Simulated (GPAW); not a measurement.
Entries from a set of simulations; values are calculated unless marked as measured.

### S K ELNES/XANES of SrLi2SnS4 (I-42m) from DFT

It takes space group I-42m (No. 121, tetragonal). The conventional cell has a = 6.659 Å, b = 6.659 Å, c = 7.918 Å, α = 90.00°, β = 90.00°, γ = 90.00°. Sn has 4 S at 2.37 Å nearest. Nearest to Sr lie 8 S at 3.08 to 3.25 Å. Nearest to S lie 1 Sn at 2.37 Å and 2 Li at 2.47 Å and 2 Sr at 3.08 to 3.25 Å. Li has 4 S at 2.47 Å nearest. Farther neighbours and most contacts between anions are not listed.

```xyz
8
Lattice="-3.3295 3.3295 3.9590 3.3295 -3.3295 3.9590 3.3295 3.3295 -3.9590" Properties=species:S:1:pos:R:3 pbc="T T T"
Sn    0.0000    0.0000    0.0000
Sr    0.0000    0.0000    3.9590
S     1.9538   -1.9538    5.3157
S     1.9538    1.9538    2.6023
S    -1.9538    1.9538    5.3157
S     1.3757    1.3757   -1.3567
Li    0.0000    3.3295    1.9795
Li    3.3295    0.0000    1.9795
```

```yaml
method: X-ray absorption from dipole matrix elements to empty bands, plane-wave PAW PBE (and 1 further level or step)
program: GPAW 26.7.0
settings_of_one_run: absorber element S, edge K, core hole FCH, cutoff 500 eV, 3×3×3 k-mesh, smearing width 0.02 eV, charge keyword 0 e, hole distance 6.152 Å, k mesh spectrum 4×4×4, empty bands 107, core width tabulated 0.59 eV
cost: 5 runs, 2.6 min in all on 4 MPI ranks of Intel Xeon Platinum 8488C (Sapphire Rapids), shared host (the runs of this entry)
notes: The holes are only 6.2 Å apart, so the shape is probably not converged with cell size; no larger cell was run here. The mesh is coarse (0.33 Å⁻¹ between points), so small maxima may be mesh ripples. The structure is a published determination, not relaxed.
absorber_and_edge: S K, atom 3 of the ground-state input (counted from 1)
surroundings: 1 Sn at 2.37 Å and 2 Li at 2.47 Å (distorted trigonal planar, site symmetry m)
highest_intensity_below_16_ev: 0.3 eV above the zero, height 1.62
photon_energy_of_the_zero_with_the_added_terms: 2466.2 eV (raw 2483.2 eV; uncertain by a few eV)
```

The S K edge of atom 3, with 1 Sn at 2.37 Å and 2 Li at 2.47 Å (distorted trigonal planar, site symmetry m), has its highest intensity of the first 16 eV at 0.3 eV above the zero, near 2467 eV in photon energy (uncertain by a few eV), 1.6 times the mean level of the first 20 eV (Gaussian full width 0.9 eV up to 4 eV, rising linearly to 3.5 eV at 25 eV). Changing the core hole to XCH alters the shape by 8 % r.m.s., a modest effect on the whole, though the highest intensity moves to 3.5 eV.

[Logs are printed without paths, hosts, clocks, repeated set-up lines and the standing remarks that a program may print on its own settings, such as how far it seeks lower states.]

[Hosts, paths, dates, database ids (printed as entryN), source tags and the programs' standing remarks are cut or masked in the printed files.]

[Lists of maxima count a maximum above −3 eV only where it reaches 4 % of the highest in the window and stands out from its surroundings by 2 % of it (1.5 % where it reaches 55 %); shoulders and weaker maxima are passed over, and of the rest the first, up to two pre-edge ones and the few strongest are named.]
